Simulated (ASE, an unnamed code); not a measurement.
# Settings and their price: void in ZrH (64 atoms)

The cell holds 64 atoms: 32 Zr and 32 H. Cell: a = 9.728 Å, b = 9.728 Å, c = 9.896 Å, α = 90.0°, β = 90.0°, γ = 90.0°. It derives from ZrH (P4_2/mmc, COD entry), repeated 3×3×2. P4_2/mmc (COD entry) ZrH (cell 3.243, 3.243, 4.948, 90, 90, 90), 3 x 3 x 2 conventional cells, the 4 Zr, 4 H nearest the centre removed; not relaxed, displaced by a Gaussian of 0.02 Å. Nearest the centre at fractional (0.547, 0.545, 0.519): H55 at 2.77 Å, H41 at 2.79 Å, Zr62 at 3.03 Å, Zr37 at 3.11 Å, H39 at 3.15 Å, H35 at 3.23 Å, Zr34 at 3.44 Å, Zr43 at 3.47 Å.

Geometry: as built.

Reference run: Kohn-Sham DFT, PBE, PAW (set soft_2), plane waves (unnamed code), cutoff 420 eV, k-mesh 2×2×2, fermi-dirac smearing of 0.025 eV.

```
r.m.s. force component                           : 0.319 eV/Å
pressure                                         : -1.431 GPa
spacing of highest filled and lowest empty level : 0.0018 eV
SCF cycles                                       : 9
time                                             : 78 s on 4 threads of AMD EPYC 7R43, shared host
```

Variants, in no order:
A. cutoff 250 eV
B. dispersion D4
C. Γ point alone
D. k-mesh 3×3×3
E. JTH PAW set (990 eV)

**Question.** Rank the variants by how far their forces lie from the reference's, least first.

E, B, A, D, C.

```
                variant  Δ force, r.m.s. (meV/Å)  share of r.m.s. force (%)
E. JTH PAW set (990 eV)                    0.654                      0.205
       B. dispersion D4                     6.32                       1.98
       A. cutoff 250 eV                     10.3                       3.24
        D. k-mesh 3×3×3                     19.0                       5.95
       C. Γ point alone                     89.3                       28.0
```

The main run has no spin polarisation, so any moments at edges, vacancies or dangling bonds can't form in it.

[Logs are printed without paths, hosts, clocks, repeated set-up lines and the standing remarks that a program may print on its own settings, such as how far it seeks lower states.]

[Hosts, paths, dates, database ids (printed as entryN), source tags and the programs' standing remarks are cut or masked in the printed files.]
